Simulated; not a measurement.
# AlP (F-43m): energy less the reference against strain, fitted and tested on a withheld row

The database entry behind the starting cell differs from later determinations by our own check (0.1 to 0.3 % short, probably kX units), so it need not match the best structure at ambient conditions.

System: AlP (F-43m), 1 Al and 1 P in the cell. From the study “AlP (F-43m): modes against biaxial strain in the (111) plane”.

Method: DFT LDA, scalar-relativistic, plane waves, PAW; PAW set soft_1. Settings shared by all rows: cutoff 420 eV. The PAW files were made for PBE; the program adapts parts of them to the functional of the run, but their partial waves stay those of PBE, an approximation that was not tested in this session. Only the zone centre was solved, so an instability at another wavevector cannot show here.

Stress is positive in compression; energies are extrapolated to zero smearing, and E0 is that at rest; the axis is the normal of the plane; the edges not held and the atoms are relaxed in each cell.

Results; the value marked ? is withheld:

```csv
strain (%),energy less the reference (meV/atom)
-4,40.87
-3,22.68
-2,9.94
-1,2.45
0,0.00
1,2.39
2,?
3,20.76
4,36.27
```

Fit the rows given and predict the energy less the reference at strain = 2 %.

**Law.** Counted from rest, the energy starts with the square of the strain, and a cubic term holds the first anharmonic part. In symbols, E = c2 x² + c3 x³, x in %, with energy less the reference in meV/atom.

**Fit.** Least squares on 7 rows gives c2 = 2.4113 and c3 = -0.035885.

```
strain (%)  computed     fit  computed − fit
        -4     40.87  40.877          -0.007
        -3     22.68  22.671           0.009
        -2      9.94   9.932           0.008
        -1      2.45   2.447           0.003
         1      2.39   2.375           0.015
         3     20.76  20.733           0.027
         4     36.27  36.284          -0.014
```

The cubic term is negative, so stretching costs less than compression of the same size.

**Prediction.** At strain = 2 % the law predicts 9.358 meV/atom. The computed value is 9.38 meV/atom, 0.022 above the prediction. The row lies between fitted rows, so this is an interpolation. The miss is 1.6 times the rms residual of the fit, 0.014.

Measured cost of this study's runs, whether or not they are used above (LDA, AlP, 2 atoms, cutoff 420 eV), all on 4 threads of Intel Xeon Platinum 8488C (Sapphire Rapids), shared host:

| run | k-mesh | runs | wall time |
| --- | --- | --- | --- |
| cell relaxation | 8×8×8 | 1 | 1.4 s |
| cell relaxation | 12×12×12 | 9 | 1.3 to 7.4 s each |
| DFPT phonons | 12×12×12 | 9 | 11 to 16 s each |

[Logs are printed without paths, hosts, clocks, repeated set-up lines and the standing remarks that a program may print on its own settings, such as how far it seeks lower states.]

[Hosts, paths, dates, database ids (printed as entryN), source tags and the programs' standing remarks are cut or masked in the printed files.]
